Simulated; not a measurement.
# Te_Si in Si (Fd-3m), charge +1

How does the lattice of Si (Fd-3m) respond to Te_Si at charge +1, and which states lie at the filling edge? The model is a cell of 64 host atoms with 1 Si taken out and 1 Te put in.

Method: plane-wave PAW DFT, PBE; relaxation and single points of a defect supercell at fixed charge in a uniform background.

## Step 1: The structure

The cell holds 64 atoms: 63 Si and 1 Te. Its edges and angles: a = 10.940 Å, b = 10.940 Å, c = 10.940 Å, α = 90.0°, β = 90.0°, γ = 90.0°. It derives from Si (space group Fd-3m). Nearest the centre at fractional (0.500, 0.500, 0.500): Te57 at 0.00 Å, Si38 at 2.37 Å, Si61 at 2.37 Å, Si23 at 2.37 Å, Si16 at 2.37 Å, Si44 at 3.87 Å, Si28 at 3.87 Å, Si42 at 3.87 Å. The cell carries charge +1.

Structure file:

```xyz
64
Lattice="10.9396 0.0000 0.0000 0.0000 10.9396 0.0000 0.0000 0.0000 10.9396" Properties=species:S:1:pos:R:3 pbc="T T T"
Si    0.0000    0.0000    0.0000
Si    0.0000    2.7349    2.7349
Si    2.7349    0.0000    2.7349
Si    2.7349    2.7349    0.0000
Si    1.3674    1.3674    1.3674
Si    1.3674    4.1023    4.1023
Si    4.1023    1.3674    4.1023
Si    4.1023    4.1023    1.3674
Si    0.0000    0.0000    5.4698
Si    0.0000    2.7349    8.2047
Si    2.7349    0.0000    8.2047
Si    2.7349    2.7349    5.4698
Si    1.3674    1.3674    6.8372
Si    1.3674    4.1023    9.5721
Si    4.1023    1.3674    9.5721
Si    4.1023    4.1023    6.8372
Si    0.0000    5.4698    0.0000
Si    0.0000    8.2047    2.7349
Si    2.7349    5.4698    2.7349
Si    2.7349    8.2047    0.0000
Si    1.3674    6.8372    1.3674
Si    1.3674    9.5721    4.1023
Si    4.1023    6.8372    4.1023
Si    4.1023    9.5721    1.3674
Si    0.0000    5.4698    5.4698
Si    0.0000    8.2047    8.2047
Si    2.7349    5.4698    8.2047
Si    2.7349    8.2047    5.4698
Si    1.3674    6.8372    6.8372
Si    1.3674    9.5721    9.5721
Si    4.1023    6.8372    9.5721
Si    4.1023    9.5721    6.8372
Si    5.4698    0.0000    0.0000
Si    5.4698    2.7349    2.7349
Si    8.2047    0.0000    2.7349
Si    8.2047    2.7349    0.0000
Si    6.8372    1.3674    1.3674
Si    6.8372    4.1023    4.1023
Si    9.5721    1.3674    4.1023
Si    9.5721    4.1023    1.3674
Si    5.4698    0.0000    5.4698
Si    5.4698    2.7349    8.2047
Si    8.2047    0.0000    8.2047
Si    8.2047    2.7349    5.4698
Si    6.8372    1.3674    6.8372
Si    6.8372    4.1023    9.5721
Si    9.5721    1.3674    9.5721
Si    9.5721    4.1023    6.8372
Si    5.4698    5.4698    0.0000
Si    5.4698    8.2047    2.7349
Si    8.2047    5.4698    2.7349
Si    8.2047    8.2047    0.0000
Si    6.8372    6.8372    1.3674
Si    6.8372    9.5721    4.1023
Si    9.5721    6.8372    4.1023
Si    9.5721    9.5721    1.3674
Te    5.4698    5.4698    5.4698
Si    5.4698    8.2047    8.2047
Si    8.2047    5.4698    8.2047
Si    8.2047    8.2047    5.4698
Si    6.8372    6.8372    6.8372
Si    6.8372    9.5721    9.5721
Si    9.5721    6.8372    9.5721
Si    9.5721    9.5721    6.8372
```

Known beforehand: the electronic dielectric constant, 12.98, and the static one, 12.98, from a response run on this crystal (DFPT, PBE) at that run's own cell.

The cell's shortest repeat is 10.9 Å.

The total moment is held at 1 μB.

## Step 2: Geometry, PBE

Random displacements of about 0.05 Å break the site symmetry at the start, so that the relaxation can reach a distorted minimum if there is one. Forces are taken at the zone centre alone. The cell holds 1 electron fewer than the neutral one, with a uniform background that keeps it neutral on the whole. The electron count is odd, so at least one spin is unpaired; this run locks the moment at 1 μB.

Contents of qp1_M1.relax_smeared/input.yaml:

```yaml
crystal:
  lattice:
    - [5.46978413, 0.0, 0.0]
    - [0.0, 5.46978413, 0.0]
    - [0.0, 0.0, 5.46978413]
  atoms:
    - { symbol: Si, position: [0.0, 0.0, 0.0] }
    - { symbol: Si, position: [0.0, 0.5, 0.5] }
    - { symbol: Si, position: [0.5, 0.0, 0.5] }
    - { symbol: Si, position: [0.5, 0.5, 0.0] }
    - { symbol: Si, position: [0.25, 0.25, 0.25] }
    - { symbol: Si, position: [0.25, 0.75, 0.75] }
    - { symbol: Si, position: [0.75, 0.25, 0.75] }
    - { symbol: Si, position: [0.75, 0.75, 0.25] }
  supercell: [2, 2, 2]
  defects: [{ substitution: { at: 56, symbol: Te } }]
total_charge: 1
basis:
  ecutwfc: 420
  xc_grid: 2
hamiltonian:
  xc: pbe
kpoints:
  mp_grid: { grid: [1, 1, 1] }
magnetization:
  spin_polarized: true
  initial_magnetization: 1
  spin_locking: { lock_magnetization: hard }
scf:
  occupations: { method: fermi_dirac, width: 0.01 }
  max_iter: 60
output:
  forces: true
  charged_corrections: { epsilon: 12.98, static_epsilon: 12.98 }
relax:
  f_tol: 0.01
  max_steps: 80
  random_displacement: { amplitude: 0.05, seed: 2971 }
checkpoint:
  write: "../qp1_M1.relax_smeared.run"
  compress: false
  write_wavefunctions: true
  write_every: 100000
```

Started as:

```console
$ dft run input.yaml --threads 4 --pin off --max-ram 9420MiB --backend cpu --events-out ev --progress --plain --runs-dir out
```

Numbers of over 12 decimals in the logs are rounded to 6 here.

Output:

```text
[... repeated set-up lines and file paths are left out, and long positions are rounded to six places ...]
Engine: dft, aarch64-unknown-linux-gnu
Pseudopotentials: kind: paw
Pseudopotential: Si, paw, valence charge 4, recommended cutoff 420 eV (normal), Si.paw
Pseudopotential: Te, paw, valence charge 16, recommended cutoff 420 eV (normal), Te.paw
Functional definition: PBE
  parameter kappa = 0.804
  parameter beta = 0.066725
  exchange = pbe_x(kappa = kappa, mu = beta*pi^2/3)
  correlation = pbe_c(beta = beta)
Crystal: 64 atoms, lattice volume = 1309.184 Å³
Basis set: ecut = 420 eV, 25677 PW (Γ), exchange–correlation on 150×150×150 points (8 copies of the dense FFT grid, shifted against one another)
Bands: 198, of which v1, the nominal top of the filled ones, is band 134 counted from 1 (133 counted from 0)
Symmetry: 1 space group operations
k-points: 1
Non-local potential: Si, projectors of the file, l = 0: 2, l = 1: 2, l = 2: 2
Non-local potential: Te, projectors of the file, l = 0: 2, l = 1: 2, l = 2: 2, l = 3: 2
PAW form: soft (Blöchl's): semilocal exchange-correlation on the pseudo side does not see the compensation charge
PAW one-centre angular grid: Si, 110 points (default); XC on 64 Gauss nodes
PAW one-centre angular grid: Te, 590 points (default); XC on 64 Gauss nodes
Initial density: superposition of atomic densities (chi_scale 0.1, normalization cell)
Starting moments: Σ|m| = 1 μB on 64 of 64 sites
Initial wavefunctions: pseudopotential atomic-orbital guess
Functional: x = pbe(κ = 0.804, μ = 0.219515), c = pbe(β = 0.066725)
SCF iter   1: F=—  HF=-47039.111426 eV  |F-HF|=—  |Δ(HF+E_count)|=         —  Δρ=2.39e-2 (↑2.36e-2 ↓2.39e-2)  dr2=3.16e1  dr2_m=3.73e-3  M=1.000 μB ∫|m|=1.002 μB  β_m=0.30  ethr=3.10e-3  ⟨swp⟩=7.0  Hψ=1952  notcnv=0  defer=38
preconditioner: auto → Resta (q_TF=auto, 2.093 Å⁻¹)  ε∞=5.2  [insulator: Δε(μ)=0.048 eV  Ē_g=8.058 eV  σ=0.010 eV  W_gap=0.83  n_scr=202 (ndim 8)  ℏωp=16.5 eV  f_vac=0.000  D(μ)=15.42/eV (n_scr^D=80)  ε∞_Penn≈5.2]
spin=Collinear: Resta preconditioning applied to the charge; magnetization (m = ρ↑ − ρ↓) channel mixes plain (no charge-response kernel on spin).
SCF iter   2: F=—  HF=-47035.795993 eV  |F-HF|=—  |Δ(HF+E_count)|=    3.32e0  Δρ=1.79e-2 (↑1.77e-2 ↓1.79e-2)  dr2=1.73e1  dr2_m=2.89e-3  M=1.000 μB ∫|m|=1.009 μB  β_m=0.65  ethr=3.10e-3  ⟨swp⟩=1.0  Hψ=456  notcnv=0  defer=54
SCF iter   3: F=—  HF=-47031.887006 eV  |F-HF|=—  |Δ(HF+E_count)|=    3.91e0  Δρ=1.49e-3 (↑1.48e-3 ↓1.49e-3)  dr2=1.68e-1  dr2_m=9.36e-5  M=1.000 μB ∫|m|=1.153 μB  β_m=0.73  ethr=3.10e-3  ⟨swp⟩=4.0  Hψ=546  notcnv=0  defer=54
SCF iter   4: F=—  HF=-47031.984056 eV  |F-HF|=—  |Δ(HF+E_count)|=   9.71e-2  Δρ=7.05e-4 (↑7.05e-4 ↓7.02e-4)  dr2=2.95e-2  dr2_m=2.74e-5  M=1.000 μB ∫|m|=1.159 μB  β_m=0.86  ethr=6.31e-5  ⟨swp⟩=2.5  Hψ=745  notcnv=0  defer=108
SCF iter   5: F=—  HF=-47032.024184 eV  |F-HF|=—  |Δ(HF+E_count)|=   4.01e-2  Δρ=1.28e-4 (↑1.28e-4 ↓1.24e-4)  dr2=1.96e-3  dr2_m=1.44e-6  M=1.000 μB ∫|m|=1.164 μB  β_m=0.91  ethr=1.10e-5  ⟨swp⟩=3.0  Hψ=586  notcnv=0  defer=108
SCF iter   6: F=—  HF=-47032.025401 eV  |F-HF|=—  |Δ(HF+E_count)|=   1.22e-3  Δρ=3.05e-5 (↑3.05e-5 ↓2.90e-5)  dr2=9.26e-5  dr2_m=2.38e-7  M=1.000 μB ∫|m|=1.166 μB  β_m=0.92  ethr=7.35e-7  ⟨swp⟩=2.0  Hψ=576  notcnv=0  defer=108
SCF iter   7: F=—  HF=-47032.025489 eV  |F-HF|=—  |Δ(HF+E_count)|=   8.82e-5  Δρ=9.89e-6 (↑9.89e-6 ↓8.26e-6)  dr2=1.41e-5  dr2_m=6.96e-8  M=1.000 μB ∫|m|=1.166 μB  β_m=0.87  ethr=3.47e-8  ⟨swp⟩=2.0  Hψ=556  notcnv=0  defer=108
SCF iter   8: F=-47032.025494 eV  HF=-47032.025493 eV  |F-HF|=5.44e-7  |Δ(HF+E_count)|=   3.89e-6  Δρ=2.43e-6 (↑2.43e-6 ↓2.41e-6)  dr2=4.82e-7  dr2_m=1.89e-9  M=1.000 μB ∫|m|=1.166 μB  ethr=9.36e-10  ⟨swp⟩=4.5  Hψ=1196  notcnv=0
SCF 1 converged in 8 iterations: F = -47032.025494 eV  dr2 = 4.82e-7
  greatest PAW one-centre occupation: 0.998 electrons in one spin orbital (limit 2), on the Te atom at site 56 (counted from 0), in its partial waves of l = 2
relax step   1: F+E_penalty+E_count = -47032.02549358 eV  Δ(F+E_penalty+E_count) = +0.000e0 eV  max|allowed force component| = 2.503e0 eV/Å  Δτ_max = 0.0000 Å  (8 SCF iters, dr2 threshold 2.50e-6 eV, accepted)
[... the SCF cycles and remarks between the steps are left out from here to the last step ...]
relax step   2: F+E_penalty+E_count = -47034.36776282 eV  Δ(F+E_penalty+E_count) = -2.342e0 eV  max|allowed force component| = 6.912e-1 eV/Å  Δτ_max = 0.1949 Å  (6 SCF iters, dr2 threshold 1.00e-4 eV, accepted)
relax step   3: F+E_penalty+E_count = -47034.62154026 eV  Δ(F+E_penalty+E_count) = -2.538e-1 eV  max|allowed force component| = 6.267e-2 eV/Å  Δτ_max = 0.1142 Å  (5 SCF iters, dr2 threshold 2.99e-5 eV, accepted)
relax step   4: F+E_penalty+E_count = -47034.62577711 eV  Δ(F+E_penalty+E_count) = -4.237e-3 eV  max|allowed force component| = 2.275e-2 eV/Å  Δτ_max = 0.0178 Å  (6 SCF iters, dr2 threshold 2.45e-7 eV, accepted)
SCF iter   1: F=—  HF=-47034.626994 eV  |F-HF|=—  |Δ(HF+E_count)|=         —  Δρ=9.56e-5 (↑9.30e-5 ↓9.56e-5)  dr2=3.63e-4  dr2_m=8.34e-7  M=1.000 μB ∫|m|=1.186 μB  β_m=0.30  ethr=1.60e-6  ⟨swp⟩=5.0  Hψ=926  notcnv=0  defer=118
SCF iter   2: F=—  HF=-47034.626974 eV  |F-HF|=—  |Δ(HF+E_count)|=   2.04e-5  Δρ=7.02e-5 (↑6.83e-5 ↓7.02e-5)  dr2=1.84e-4  dr2_m=5.02e-7  M=1.000 μB ∫|m|=1.186 μB  β_m=0.65  ethr=1.36e-7  ⟨swp⟩=1.0  Hψ=456  notcnv=0  defer=118
SCF iter   3: F=—  HF=-47034.626893 eV  |F-HF|=—  |Δ(HF+E_count)|=   8.09e-5  Δρ=7.11e-6 (↑6.93e-6 ↓7.11e-6)  dr2=2.20e-6  dr2_m=2.45e-8  M=1.000 μB ∫|m|=1.186 μB  β_m=0.75  ethr=6.88e-8  ⟨swp⟩=2.0  Hψ=399  notcnv=0  defer=118
SCF iter   4: F=—  HF=-47034.626296 eV  |F-HF|=—  |Δ(HF+E_count)|=   5.97e-4  Δρ=1.51e-6 (↑1.49e-6 ↓1.51e-6)  dr2=1.31e-7  dr2_m=3.12e-9  M=1.000 μB ∫|m|=1.186 μB  β_m=0.84  ethr=8.26e-10  ⟨swp⟩=2.0  Hψ=535  notcnv=0  defer=118
iter 5 did not close the SCF: its close was put off for a magnetic moment that had not settled (scf_convergence_deferred on its scf_iter line)
SCF iter   5: F=-47034.626296 eV  HF=-47034.626296 eV  |F-HF|=5.97e-9  |Δ(HF+E_count)|=   7.14e-8  Δρ=5.32e-7 (↑5.32e-7 ↓4.77e-7)  dr2=1.79e-8  dr2_m=4.60e-10  M=1.000 μB ∫|m|=1.186 μB  β_m=0.90  ethr=3.75e-11  ⟨swp⟩=4.0  Hψ=1171  notcnv=0
SCF iter   6: F=-47034.626296 eV  HF=-47034.626296 eV  |F-HF|=5.38e-10  |Δ(HF+E_count)|=   1.24e-8  Δρ=1.23e-7 (↑1.23e-7 ↓1.21e-7)  dr2=1.38e-9  dr2_m=1.76e-11  M=1.000 μB ∫|m|=1.186 μB  ethr=6.69e-12  ⟨swp⟩=1.0  Hψ=949  notcnv=0
SCF 5 converged in 6 iterations: F = -47034.626296 eV  dr2 = 1.38e-9
relax step   5: F+E_penalty+E_count = -47034.62629603 eV  Δ(F+E_penalty+E_count) = -5.189e-4 eV  max|allowed force component| = 1.310e-3 eV/Å  Δτ_max = 0.0049 Å  (6 SCF iters, accepted)
NSCF: frozen V_eff on 1 k-points
the band table was solved once a step of the walk had ended and its energy, with any forces and stress, was formed, with the checks that follow a solve (2253 applications of the Hamiltonian). They found nothing against the state; [...]
SCF converged after 6 iterations
Stability checked in part: among states of this total moment the steps that led to this state did not find it unstable. No probe was made; neither looks for a lower state of another moment (fixed_total_moment; see scf.lower_state_search)
Magnetization: 1.0000 μB (134.0000 up, 133.0000 down)
Absolute magnetization: 1.1852 μB (∫|ρ↑−ρ↓|, with the PAW one-centre terms)
Spin contamination: 0.0024 ħ² per cell (⟨S²⟩ above its minimum at these occupations)
Per-site moments (μB) at R_I (Å): [(0.000549752, 0.978325), (0.000517233, 0.974082), (0.00051684, 0.974072), [... 61 left out ...]
Free energy (F): -47034.626296 eV
Harris-Foulkes:  -47034.626296 eV  (|F-HF|=5.38e-10)
Internal energy: -47034.626296 eV  (E = F + TS)
E sigma→0 (E₀):  -47034.626296 eV
Entropy (-TS):   -0.000000 eV (-0.000 meV/atom)
Fermi energy:    6.421851 (↑ 6.610646, ↓ 6.345304) eV
--- Per-component energies (eV) ---
  E_band       = -9.280089
  E_kinetic    = 2721.980136
  E_local      = -3844.115060  (includes V_loc(G=0)·N_el)
  E_nonlocal   = 1316.134763
  E_hartree    = 1684.701136
  E_xc         = -3588.986769
  E_vxc        = -3033.766255  (∫ρ·V_xc dr)
  E_paw        = -36970.230712  (= ΣΔE_a)
  E_vpaw       = -538.915796  (= ΣTr[D̂ρ^β])
  E_aug_tail   = 0.000172  (compensation charges beyond the density's cutoff)
  E_ewald      = -8354.109961
  E_smearing   = -0.000000  (= −TS)
  E_closure    = 0.000000  (closes the sum)
  E_deformation_potential = 12.458719  (in the stress; not in F)
  Σ components = -47034.626296   (vs F -47034.626296, Δ=0.00e0)
--- Forces (eV/Å), atoms counted from 1 ---
  atom   1  Si    -0.00046097     0.00027824     0.00124800
  atom   2  Si     0.00016684    -0.00049082    -0.00029251
  [... 9 atoms left out ...]
  atom  12  Si     0.00003882    -0.00037806    -0.00003717
  [... 3 atoms left out ...]
  atom  16  Si    -0.00051777    -0.00112135    -0.00010370
  [... 6 atoms left out ...]
  atom  23  Si    -0.00005833    -0.00002947    -0.00073770
  [... 4 atoms left out ...]
  atom  28  Si    -0.00010924     0.00026784     0.00030720
  [... 9 atoms left out ...]
  atom  38  Si    -0.00035190     0.00003480     0.00025929
  [... 5 atoms left out ...]
  atom  44  Si     0.00082202    -0.00035569     0.00063498
  [... 6 atoms left out ...]
  atom  51  Si     0.00059541     0.00055220     0.00027023
  [... 5 atoms left out ...]
  atom  57  Te     0.00130957     0.00100424     0.00101506
  atom  58  Si    -0.00075876     0.00013898    -0.00030854
  [... 2 atoms left out ...]
  atom  61  Si    -0.00015269    -0.00011386    -0.00051549
  [... 3 atoms left out ...]
  max |Σ_I F_I| component: 5.39e-6 eV/Å
--- Charged-cell corrections in eV (Makov–Payne, q = +1.000 e, ε = 12.980) ---
  F (periodic)     = -47034.626296  (uncorrected; the corrections below are reported, never added to it)
  E_corr1          = +0.143864  (monopole, q²α_M/2εL)
  F Makov-Payne    = -47034.482432  (F + E_corr1; no measured alignment; for a localised charge, not one spread in a band: unchecked)
  no potential alignment in this run, which stands beside a crystal: run the host's input off dft write-host-input, and read the two finished runs by dft place-levels (neither reads a slab, a wire or a sheet, whose cell leaves a vacuum)
--- Band table (eV) ---
  k-point 0 ↑: bands = ["-31.4332", "-31.4331", "-31.4331", "-31.4266", [... 190 left out ...] "10.7820", "10.9366", "10.9367", "10.9385"]
  k-point 0 ↓: bands = ["-31.4203", "-31.4203", "-31.4202", "-31.4136", [... 190 left out ...] "10.8528", "10.9465", "10.9465", "10.9558"]
--- Relaxed structure (5 steps of the walk, 5 accepted, 0 SCFs on fresh bases) ---
  F+E_penalty+E_count = -47034.62629603 eV   max|allowed force component| = 1.310e-3 eV/Å
  atoms:
    - { symbol: Si, position: [0.000144, 0.000404, 2.1694769803890797e-5] }
    - { symbol: Si, position: [-2.031467901256223e-5, 0.250192, 0.249819] }
    [... 9 atoms left out ...]
    - { symbol: Si, position: [0.246787, 0.247059, 0.498170] }
    [... 3 atoms left out ...]
    - { symbol: Si, position: [0.358842, 0.359103, 0.641363] }
    [... 6 atoms left out ...]
    - { symbol: Si, position: [0.358801, 0.641737, 0.358715] }
    [... 4 atoms left out ...]
    - { symbol: Si, position: [0.246787, 0.753773, 0.501937] }
    [... 9 atoms left out ...]
    - { symbol: Si, position: [0.641485, 0.359066, 0.358673] }
    [... 5 atoms left out ...]
    - { symbol: Si, position: [0.753496, 0.247068, 0.501925] }
    [... 6 atoms left out ...]
    - { symbol: Si, position: [0.753491, 0.502309, 0.246660] }
    [... 5 atoms left out ...]
    - { symbol: Te, position: [0.500135, 0.500384, 0.499988] }
    - { symbol: Si, position: [0.498260, 0.753756, 0.753391] }
    [... 2 atoms left out ...]
    - { symbol: Si, position: [0.641458, 0.641718, 0.641350] }
    [... 3 atoms left out ...]
```

Elapsed: 49 s, on 4 threads of Arm Neoverse V2, shared host; peak memory 1.7 GiB; 3.2 min of CPU time.

The steps of the relaxation:

```csv
step,energy less that of the first step (eV),largest force component (eV/Å)
1,0.0000,2.5032
2,-2.3423,0.6912
3,-2.5960,0.0627
4,-2.6003,0.0228
5,-2.6008,0.0013
```

The atoms that moved most (Å, from the sites as typed, ahead of the random displacement, the mean shift of all atoms taken out):

```csv
atom,dx,dy,dz,length
Si38,0.179,-0.179,-0.179,0.310
Si23,-0.179,0.179,-0.178,0.309
Si61,0.178,0.178,0.179,0.309
Si16,-0.178,-0.178,0.179,0.309
Si42,0.021,-0.037,0.037,0.056
Si34,-0.021,-0.037,-0.037,0.056
Si28,-0.037,0.037,0.021,0.056
Si51,0.037,0.021,-0.037,0.056
```

The largest force component ends at 0.0013 eV/Å, within the tolerance of 0.01 eV/Å. The energy fell by 2.60 eV, counted from the randomly displaced start.

Neighbours of Te57 at the end:

```csv
atom,distance (Å)
Si16,2.678
Si23,2.678
Si38,2.678
Si61,2.678
Si34,3.919
Si19,3.919
Si12,3.919
Si50,3.919
Si44,3.919
Si51,3.919
Si28,3.920
Si27,3.920
Si42,3.920
Si60,3.920
Si59,3.920
Si58,3.920
```

(Part 1 of 2 ends here.)

[Logs are printed without paths, hosts, clocks, repeated set-up lines and the standing remarks that a program may print on its own settings, such as how far it seeks lower states.]

[Hosts, paths, dates, database ids (printed as entryN), source tags and the programs' standing remarks are cut or masked in the printed files.]

[A defect's name tells the site on which it was built; relaxed atoms can leave that site.]

[For some hosts the program warned that the k-mesh of the response run may be too coarse for force constants and the static dielectric constant; such warnings are not shown here.]
